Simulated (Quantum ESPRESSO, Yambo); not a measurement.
# Excitons of GaN (F-43m): kernels and approximations, part 4 of 4

How far does the k mesh set the exciton binding of GaN (F-43m)?

Quantum ESPRESSO 7.5 and Yambo 5.3.0; PBE and many-body steps on it, plane waves. Known limits of the many-body steps: not at the basis limit; no spin-orbit coupling; coarse k mesh; bindings not settled in the k mesh.

So far. Step 16 (Triplet (no exchange term)): The lowest triplet lies at 2.254 eV; without spin-orbit coupling triplets are dark, so no spectrum is read. Step 17 (Empty states on the mesh, 10×10×10 mesh, 21 bands): On this mesh the gap is 1.753 eV.

### Step 19. k mesh (10×10×10)

This step: Bethe-Salpeter equation on PBE with a scissors shift, plane waves, norm-conserving pseudopotentials.

Input file bse12.in:

```
optics
bss
bse
em1s
dipoles
rim_cut
RandQpts= 1000000
RandGvec= 1 RL
Chimod= "HARTREE"
BSKmod= "SEX"
BSEmod= "resonant"
BSSmod= "d"
BSENGexx= 20 Ry
BSENGBlk= 4 Ry
% BSEQptR
 1 | 1 |
%
% BSEBands
 11 | 14 |
%
% BEnRange
 0 | 5 | eV
%
% BDmRange
 0.1 | 0.1 | eV
%
BEnSteps= 101
% BLongDir
 1 | 0 | 0 |
%
% BndsRnXs
 5 | 21 |
%
NGsBlkXs= 4 Ry
% LongDrXs
 1 | 1 | 1 |
%
% KfnQP_E
 0.778 | 1.0 | 1.0 |
%
WRbsWF
FFTGvecs= 47 Ry
```

Started as:

```sh
> OMP_NUM_THREADS=1 mpirun -n 8 yambo -F bse12.in -J bse12 -C bse12 > bse12.log
```

The log of the run:

```text
 Yambo, version 5.3.0

 [02] CORE Variables Setup
 =========================

  [... cell, symmetries and grids as in the set-up ...]

  [02.05] Energies & Occupations
  ==============================

  [X] === General ===
  [X] Electronic Temperature                        :  0.000000  0.000000 [eV K]
  [X] Bosonic    Temperature                        :  0.000000  0.000000 [eV K]
  [X] Finite Temperature mode                       : no
  [X] El. density                                   :  0.11360E+25 [cm-3]
[...]
==========================================================

   [BSE] Exchange components :  283
   [BSE] Correlation components :   27  229

    [08.01.05.01] Screened interaction header I/O
    =============================================

    [08.01.05.02] Main kernel loop
    ==============================

    [08.01.05.03] Wave-Function Phases
    ==================================

    [BSE] WF phases found       :  55.77349 [o/o]

   [08.01.06] BSE solver(s) @q1
   ============================

   [SLK-Digonalization]  Pools        :  2
   [SLK-Digonalization]  BLACS grid   :  2  2

   [08.01.07] Diago Solver @q1
   ===========================

 [11] Game Over & Game summary
```

Hardware: 8 MPI ranks of Arm Neoverse V2, shared host.

Numbers from this step:

| Quantity | Value |
| --- | --- |
| transitions in the window | 3000 |
| direct gap of the transition levels | 2.531 eV |
| lowest state | 2.309 eV |
| first strong exciton (over a fiftieth of the strongest listed) | 2.309 eV |
| binding of the lowest state below the direct gap | 0.2215 eV |
| Coulomb term of one mesh cell | 0.2528 eV |

The binding is 0.88 times the screened Coulomb term of one mesh cell (0.25 eV), so it is not shown settled.

The lowest state lies at 2.309 eV, 0.221 eV under the direct gap.

The ε₂ has structure finer than the step of the table below, so its rows give means over 0.2 eV, whole bins alone (the curve runs from 0 to 5 eV). Peaks (eV: height): BSE 2.30: 2.74, 3.20: 6.31, 3.75: 2.57, 4.10: 3.49, 4.55: 5.84, 4.85: 3.71; no electron-hole interaction 2.55: 1.80, 3.50: 3.89, 3.95: 1.91, 4.35: 2.11, 4.85: 3.25.

Field along x; broadening 0.1 eV; transition window only. Limits: finite bands, cutoff and mesh; no spin-orbit coupling; exciton not shown settled in the k mesh. Table of ε₂ by photon energy; means over each step:

```csv
photon energy (eV),BSE,no electron-hole interaction
0.2,0.0374,0.0261
0.4,0.0416,0.0285
0.6,0.0468,0.0314
0.8,0.0534,0.0350
1.0,0.0621,0.0393
1.2,0.0741,0.0450
1.4,0.0919,0.0528
1.6,0.122,0.0641
1.8,0.184,0.0828
2.0,0.373,0.120
2.2,1.48,0.229
2.4,1.71,0.854
2.6,0.567,1.27
2.8,0.588,0.390
3.0,1.51,0.321
3.2,5.00,0.593
3.4,2.02,2.40
3.6,1.58,2.15
3.8,2.07,1.06
4.0,2.40,1.59
4.2,2.32,1.35
4.4,2.52,1.64
4.6,4.85,1.09
4.8,3.27,2.60
```

### Step 20. Triplet (no exchange term)

bse13.in, as its differences from bse12.in of step 19:

```diff
@@ -12,3 +12,3 @@
 BSSmod= "d"
-BSENGexx= 20 Ry
+BSENGexx= 1 RL
 BSENGBlk= 4 Ry
```

Started as:

```sh
> OMP_NUM_THREADS=1 mpirun -n 8 yambo -F bse13.in -J bse13,bse12_W -C bse13 > bse13.log
```

The log of the run:

```text
 Yambo, version 5.3.0

 [02] CORE Variables Setup
 =========================

  [... cell, symmetries and grids as in the set-up ...]

  [02.05] Energies & Occupations
  ==============================

  [X] === General ===
  [X] Electronic Temperature                        :  0.000000  0.000000 [eV K]
  [X] Bosonic    Temperature                        :  0.000000  0.000000 [eV K]
  [X] Finite Temperature mode                       : no
  [X] El. density                                   :  0.11360E+25 [cm-3]
[...]
=========================================

  [WARNING] [r,Vnl^pseudo] included in position and velocity dipoles.

  [WARNING] In case H contains other non local terms, these are neglected

 [07] Static Dielectric Matrix
 =============================

    [08.01.05.02] Main kernel loop
    ==============================

    [08.01.05.03] Wave-Function Phases
    ==================================

    [BSE] WF phases found       :  55.77349 [o/o]

   [08.01.06] BSE solver(s) @q1
   ============================

   [SLK-Digonalization]  Pools        :  2
   [SLK-Digonalization]  BLACS grid   :  2  2

   [08.01.07] Diago Solver @q1
   ===========================

 [11] Game Over & Game summary
```

The lowest triplet lies at 2.304 eV; without spin-orbit coupling triplets are dark, so no spectrum is read.

### Step 21. Empty states on the mesh, 12×12×12 mesh, 21 bands

This step: Quantum ESPRESSO 7.5; DFT, PBE, plane waves, norm-conserving pseudopotentials.

Input file pw.in:

```
&control
  calculation = 'nscf'
  prefix = 'x'
  outdir = 'o'
  pseudo_dir = 'pseudo'
/
&system
  ibrav = 0
  nat = 2
  ntyp = 2
  ecutwfc = 104.0
  nbnd = 21
  force_symmorphic = .true.
/
&electrons
  conv_thr = 1e-9
  electron_maxstep = 80
  diago_full_acc = .true.
  diago_thr_init = 5e-6
/
ATOMIC_SPECIES
  Ga 69.723 Ga.upf
  N 14.007 N.upf
CELL_PARAMETERS angstrom
  0.0000000000 2.2535006075 2.2535006075
  2.2535006075 0.0000000000 2.2535006075
  2.2535006075 2.2535006075 0.0000000000
ATOMIC_POSITIONS crystal
  Ga 0.0000000000 0.0000000000 0.0000000000
  N 0.7500000000 0.7500000000 0.7500000000
K_POINTS automatic
  12 12 12 0 0 0
```

Started as:

```sh
> OMP_NUM_THREADS=1 mpirun -n 8 pw.x -nk 4 -in pw.in > pw.out
```

The log of the run:

```text
[banner, memory and clock lines left out]
Program PWSCF v.7.5 starts

     Atomic positions and unit cell read from directory:
     o/x.save/

     Message from routine setup:
     using ibrav=0 with symmetry is DISCOURAGED, use correct ibrav instead

     bravais-lattice index     =            0
     lattice parameter (alat)  =       6.0224  a.u.
     unit-cell volume          =     154.4542 (a.u.)^3
     number of atoms/cell      =            2
     number of atomic types    =            2
     number of electrons       =        26.00
[...]
-130.4589 -81.1977 -81.1977 -81.1977  -4.1992  -1.8765  -1.8765  -1.8586
    -1.5769  -1.5769  10.8057  11.5546  11.5546  14.0390  21.6212  22.1084
    22.1084  29.3386  29.3651  29.3652  30.4854

          k = 0.1179 0.1179-0.1179 (  2752 PWs)   bands (ev):

  -130.4589 -81.1981 -81.1977 -81.1977  -3.9967  -1.8525  -1.8525  -1.7535
    -1.5772  -1.5772   9.3564  11.3596  11.3596  14.9851  20.9322  22.3435
    22.3435  28.4271  28.5084  28.5084  32.1970

          k = 0.1768 0.1768-0.1768 (  2764 PWs)   bands (ev):

     [... further k-points ...]

     highest occupied, lowest unoccupied level (ev):    11.6293   13.3821

     XML data file, pseudopotentials, collected wavefunctions
```

It took 3 s on 8 MPI ranks; peak memory 0.35 GiB.

This step gave:

- gap: 1.753 eV
- k of the valence top: 0, 0, 0
- k of the conduction bottom: 0, 0, 0
- least direct gap: 1.753 eV
- k points computed: 72
- lowest point of the top converged band, above the valence top: 18.82 eV

On this mesh the gap is 1.753 eV.

### Step 22. Conversion and set-up

This step: Yambo 5.3.0; conversion and set-up on PBE, plane waves, norm-conserving pseudopotentials.

Started as:

```sh
> (cd o/x.save; p2y > p2y.log; mv SAVE ../..); yambo > setup.log
```

The log of the run:

```text
 Yambo, version 5.3.0

 [02] CORE Variables Setup
 =========================

  [02.01] Unit cells
  ==================

  Cell kind             :  FCC
  Atoms in the cell     :  Ga  N
  number of Ga atoms    :  1
  number of N  atoms    :  1

  List of atomic masses
  Mass of Ga    :  69.72300
  Mass of N     :  14.00700

  List of atomic coordinates    : [cc]
  Ga1       :  0.000000  0.000000  0.000000  order 1
  N1       :  6.387748  6.387748  6.387748  order 2

  Alat factors          :  4.258499  4.258499  4.258499 [a.u.]
  Direct lattice volume :  154.4542 [a.u.]
[...]
Q [ 2]         [rlu]:  0.14267E-17  0.14267E-17  0.83333E-01
 Q [ 3]         [rlu]:  0.28534E-17  0.28534E-17  0.16667
[...]
Q [ 8]         [rlu]: -0.14266E-17  0.83333E-01  0.83333E-01
 Q [ 9]         [rlu]: -0.80929E-18  0.83333E-01  0.16667
 Q [10]         [rlu]:  0.28534E-17  0.83333E-01  0.25000
     [... 38 further rows ...]
 Q [49]         [rlu]:  0.083333  0.250000  0.333333
 Q [50]         [rlu]:  0.083333  0.250000  0.416667

 Remaining 22 points informations can be written running with -fatlog

  [03.01] X indexes
  =================

   [03.01.01] Sigma indexes
   ========================

 [06] Game Over & Game summary
```

### Step 23. k mesh (12×12×12)

This step: Bethe-Salpeter equation on PBE with a scissors shift, plane waves, norm-conserving pseudopotentials.

bse15.in, as its differences from bse13.in of step 20:

```diff
@@ -12,3 +12,3 @@
 BSSmod= "d"
-BSENGexx= 1 RL
+BSENGexx= 20 Ry
 BSENGBlk= 4 Ry
```

Started as:

```sh
> OMP_NUM_THREADS=1 mpirun -n 8 yambo -F bse15.in -J bse15 -C bse15 > bse15.log
```

The log of the run:

```text
 Yambo, version 5.3.0

 [02] CORE Variables Setup
 =========================

  [... cell, symmetries and grids as in the set-up ...]

  [02.05] Energies & Occupations
  ==============================

  [X] === General ===
  [X] Electronic Temperature                        :  0.000000  0.000000 [eV K]
  [X] Bosonic    Temperature                        :  0.000000  0.000000 [eV K]
  [X] Finite Temperature mode                       : no
  [X] El. density                                   :  0.11360E+25 [cm-3]
[...]
==========================================================

   [BSE] Exchange components :  283
   [BSE] Correlation components :   27  229

    [08.01.05.01] Screened interaction header I/O
    =============================================

    [08.01.05.02] Main kernel loop
    ==============================

    [08.01.05.03] Wave-Function Phases
    ==================================

    [BSE] WF phases found       :  61.30642 [o/o]

   [08.01.06] BSE solver(s) @q1
   ============================

   [SLK-Digonalization]  Pools        :  2
   [SLK-Digonalization]  BLACS grid   :  2  2

   [08.01.07] Diago Solver @q1
   ===========================

 [11] Game Over & Game summary
```

Numbers from this step:

* transitions in the window: 5184
* direct gap of the transition levels: 2.531 eV
* lowest state: 2.343 eV
* first strong exciton (over a fiftieth of the strongest listed): 2.343 eV
* binding of the lowest state below the direct gap: 0.1879 eV
* Coulomb term of one mesh cell: 0.2124 eV

The binding is 0.88 times the screened Coulomb term of one mesh cell (0.21 eV), so it is not shown settled.

The lowest state lies at 2.343 eV, 0.188 eV under the direct gap.

### Step 24. Triplet (no exchange term)

bse16.in, as its differences from bse15.in of step 23:

```diff
@@ -12,3 +12,3 @@
 BSSmod= "d"
-BSENGexx= 20 Ry
+BSENGexx= 1 RL
 BSENGBlk= 4 Ry
```

Started as:

```sh
> OMP_NUM_THREADS=1 mpirun -n 8 yambo -F bse16.in -J bse16,bse15_W -C bse16 > bse16.log
```

The log of the run:

```text
 Yambo, version 5.3.0

 [02] CORE Variables Setup
 =========================

  [... cell, symmetries and grids as in the set-up ...]

  [02.05] Energies & Occupations
  ==============================

  [X] === General ===
  [X] Electronic Temperature                        :  0.000000  0.000000 [eV K]
  [X] Bosonic    Temperature                        :  0.000000  0.000000 [eV K]
  [X] Finite Temperature mode                       : no
  [X] El. density                                   :  0.11360E+25 [cm-3]
[...]
=========================================

  [WARNING] [r,Vnl^pseudo] included in position and velocity dipoles.

  [WARNING] In case H contains other non local terms, these are neglected

 [07] Static Dielectric Matrix
 =============================

    [08.01.05.02] Main kernel loop
    ==============================

    [08.01.05.03] Wave-Function Phases
    ==================================

    [BSE] WF phases found       :  61.30642 [o/o]

   [08.01.06] BSE solver(s) @q1
   ============================

   [SLK-Digonalization]  Pools        :  2
   [SLK-Digonalization]  BLACS grid   :  2  2

   [08.01.07] Diago Solver @q1
   ===========================

 [11] Game Over & Game summary
```

The lowest triplet lies at 2.339 eV; without spin-orbit coupling triplets are dark, so no spectrum is read.

### Step 25. Spectrum in a wider window

Input file bse17.in:

```
optics
bss
bse
em1s
dipoles
rim_cut
RandQpts= 1000000
RandGvec= 1 RL
Chimod= "HARTREE"
BSKmod= "SEX"
BSEmod= "resonant"
BSSmod= "h"
BSENGexx= 20 Ry
BSENGBlk= 4 Ry
% BSEQptR
 1 | 1 |
%
% BSEBands
 11 | 17 |
%
% BEnRange
 0 | 8 | eV
%
% BDmRange
 0.1 | 0.1 | eV
%
BEnSteps= 161
% BLongDir
 1 | 0 | 0 |
%
% BndsRnXs
 5 | 21 |
%
NGsBlkXs= 4 Ry
% LongDrXs
 1 | 1 | 1 |
%
% KfnQP_E
 0.778 | 1.0 | 1.0 |
%
BSHayTrs= -0.02
FFTGvecs= 47 Ry
```

Started as:

```sh
> OMP_NUM_THREADS=1 mpirun -n 8 yambo -F bse17.in -J bse17,bse15_W -C bse17 > bse17.log
```

The log of the run:

```text
 Yambo, version 5.3.0

 [02] CORE Variables Setup
 =========================

  [... cell, symmetries and grids as in the set-up ...]

  [02.05] Energies & Occupations
  ==============================

  [X] === General ===
  [X] Electronic Temperature                        :  0.000000  0.000000 [eV K]
  [X] Bosonic    Temperature                        :  0.000000  0.000000 [eV K]
  [X] Finite Temperature mode                       : no
  [X] El. density                                   :  0.11360E+25 [cm-3]
[...]
============================

   [08.01.07] Haydock Solver in the optics basis @q1 using the hermitian scheme
   ============================================================================

   Accuracy (requested)      : -0.020000 [o/o]

   [WARNING] [EPS_extend] Possible inaccuracy in the EPS prolungation

   [WARNING] [EPS_extend] Possible inaccuracy in the EPS prolungation

   [WARNING] [EPS_extend] Possible inaccuracy in the EPS prolungation

[...]
[WARNING] [EPS_extend] Possible inaccuracy in the EPS prolungation

   [WARNING] [EPS_extend] Possible inaccuracy in the EPS prolungation
   Iterations                :  167

 [11] Game Over & Game summary
```

This step gave:

```yaml
transitions_in_the_window: 20736
direct_gap_of_the_transition_levels: 2.531 eV
```

The ε₂ has structure finer than the step of the table below, so its rows give means over 0.25 eV, whole bins alone (the curve runs from 0 to 8 eV). Peaks (eV: height): BSE 3.050: 5.19, 4.150: 4.94, 5.150: 7.93, 6.050: 13.0, 6.600: 17.1, 7.400: 9.06; no electron-hole interaction 3.250: 2.79, 4.550: 2.76, 6.350: 5.88, 7.150: 8.48, 7.700: 10.2.

Field along x; broadening 0.1 eV; transition window only. Limits: finite bands, cutoff and mesh; no spin-orbit coupling; exciton not shown settled in the k mesh. Table of ε₂ by photon energy; means over each step:

```csv
photon energy (eV),BSE,no electron-hole interaction
0.25,0.0495,0.0322
0.50,0.0559,0.0355
0.75,0.0640,0.0396
1.00,0.0748,0.0447
1.25,0.0902,0.0515
1.50,0.114,0.0611
1.75,0.161,0.0767
2.00,0.302,0.109
2.25,1.22,0.229
2.50,1.00,0.823
2.75,1.03,0.425
3.00,3.88,0.586
3.25,2.01,2.06
3.50,2.06,1.30
3.75,2.75,1.22
4.00,3.13,1.42
4.25,4.16,1.60
4.50,2.68,2.61
4.75,3.30,1.86
5.00,4.22,1.71
5.25,5.95,1.84
5.50,5.40,2.89
5.75,7.25,2.80
6.00,9.89,3.09
6.25,8.12,4.04
6.50,12.0,4.88
6.75,10.7,4.29
7.00,6.91,7.29
7.25,7.55,7.69
7.50,7.10,7.15
7.75,6.33,8.74
```

The program warns that the window of bands cuts a degenerate level, which breaks the symmetry of states and spectrum.

### Step 26. The runs together

```csv
run,mesh,transitions,broadening (eV),direct gap (eV),lowest state (eV),binding (eV),mesh cell's term (eV),tallest peak (eV),height
excitons,4×4×4,192,0.1,2.531,2.210,0.321,0.399,-,-
triplet (no exchange term),4×4×4,192,0.1,2.531,2.153,0.378,0.399,-,-
k mesh (6×6×6),6×6×6,648,0.1,2.531,2.211,0.320,0.375,4.00,14.5
triplet (no exchange term),6×6×6,648,0.1,2.531,2.191,0.339,0.375,-,-
k mesh (8×8×8),8×8×8,1536,0.1,2.531,2.264,0.267,0.308,3.50,8.91
triplet (no exchange term),8×8×8,1536,0.1,2.531,2.254,0.277,0.308,-,-
k mesh (10×10×10),10×10×10,3000,0.1,2.531,2.309,0.221,0.253,3.20,6.31
triplet (no exchange term),10×10×10,3000,0.1,2.531,2.304,0.227,0.253,-,-
k mesh (12×12×12),12×12×12,5184,0.1,2.531,2.343,0.188,0.212,3.05,4.76
triplet (no exchange term),12×12×12,5184,0.1,2.531,2.339,0.192,0.212,-,-
spectrum in a wider window,12×12×12,20736,0.1,2.531,-,-,-,6.60,17.1
```

### Step 27. What came out

| Item | Value |
| --- | --- |
| excitons | lowest state 2.210 eV (not settled in the k mesh) |
| triplet (no exchange term) | lowest state 2.153 eV (not settled in the k mesh) |
| k mesh (6×6×6) | lowest state 2.211 eV (not settled in the k mesh) |
| triplet (no exchange term) | lowest state 2.191 eV (not settled in the k mesh) |
| k mesh (8×8×8) | lowest state 2.264 eV (not settled in the k mesh) |
| triplet (no exchange term) | lowest state 2.254 eV (not settled in the k mesh) |
| k mesh (10×10×10) | lowest state 2.309 eV (not settled in the k mesh) |
| triplet (no exchange term) | lowest state 2.304 eV (not settled in the k mesh) |
| k mesh (12×12×12) | lowest state 2.343 eV (not settled in the k mesh) |
| triplet (no exchange term) | lowest state 2.339 eV (not settled in the k mesh) |

**Reading.** On the 4×4×4 mesh the lowest exciton lies at 2.210 eV, 0.321 eV below the direct gap; one cell of the mesh carries a screened Coulomb term of 0.40 eV, so this binding is not shown settled. Between the two densest meshes the binding falls by 0.83 of the fall in the mesh cell's term (the screened Coulomb energy of a charge repeated on the supercell that the mesh stands for). The binding is still 0.9 times that term, so the mesh does not resolve the exciton and no limit can be drawn. Triplet (no exchange term), against «excitons (4×4×4)»: the lowest state moves by −0.057 eV (keys changed: BSENGexx). Triplets are dark. k mesh (6×6×6), against «excitons (4×4×4)»: the lowest state stays within 0.01 eV. Triplet (no exchange term), against «k mesh (6×6×6)»: the lowest state moves by −0.020 eV (keys changed: BSENGexx). Triplets are dark. k mesh (8×8×8), against «k mesh (6×6×6)»: the lowest state moves by +0.053 eV. Triplet (no exchange term), against «k mesh (8×8×8)»: the lowest state moves by −0.010 eV (keys changed: BSENGexx). Triplets are dark. k mesh (10×10×10), against «k mesh (8×8×8)»: the lowest state moves by +0.046 eV. Triplet (no exchange term), against «k mesh (10×10×10)»: the lowest state stays within 0.01 eV (keys changed: BSENGexx). Triplets are dark. k mesh (12×12×12), against «k mesh (10×10×10)»: the lowest state moves by +0.034 eV. Triplet (no exchange term), against «k mesh (12×12×12)»: the lowest state stays within 0.01 eV (keys changed: BSENGexx). Triplets are dark. A rigid shift treats all transitions alike. In the G0W0 table the openings from the upper filled bands to the empty bands at the same k run from +0.78 to +1.12 eV (median +0.95), where the shift is +0.78 eV, so peaks stand off by such differences. Lines within a few meV of each other can be one level split by numerical noise, or distinct levels. Screening is static and electronic alone, and only transitions inside the band window count. The 4×4×4 mesh is coarse for this cell, which bears on the long-range parts of exchange and screening. The many-body steps are scalar-relativistic: spin-orbit coupling is not in them.

[Paths, hosts, dates, memory and timing lines, banners, echoed tables and standing remarks are left out of the program output.]

[Logs are printed without paths, hosts, clocks, repeated set-up lines and the standing remarks that a program may print on its own settings, such as how far it seeks lower states.]

[Runs of the session that timed out or met a known fault of the program may be left out.]

[Hosts, paths, dates, database ids (printed as entryN), source tags and the programs' standing remarks are cut or masked in the printed files.]
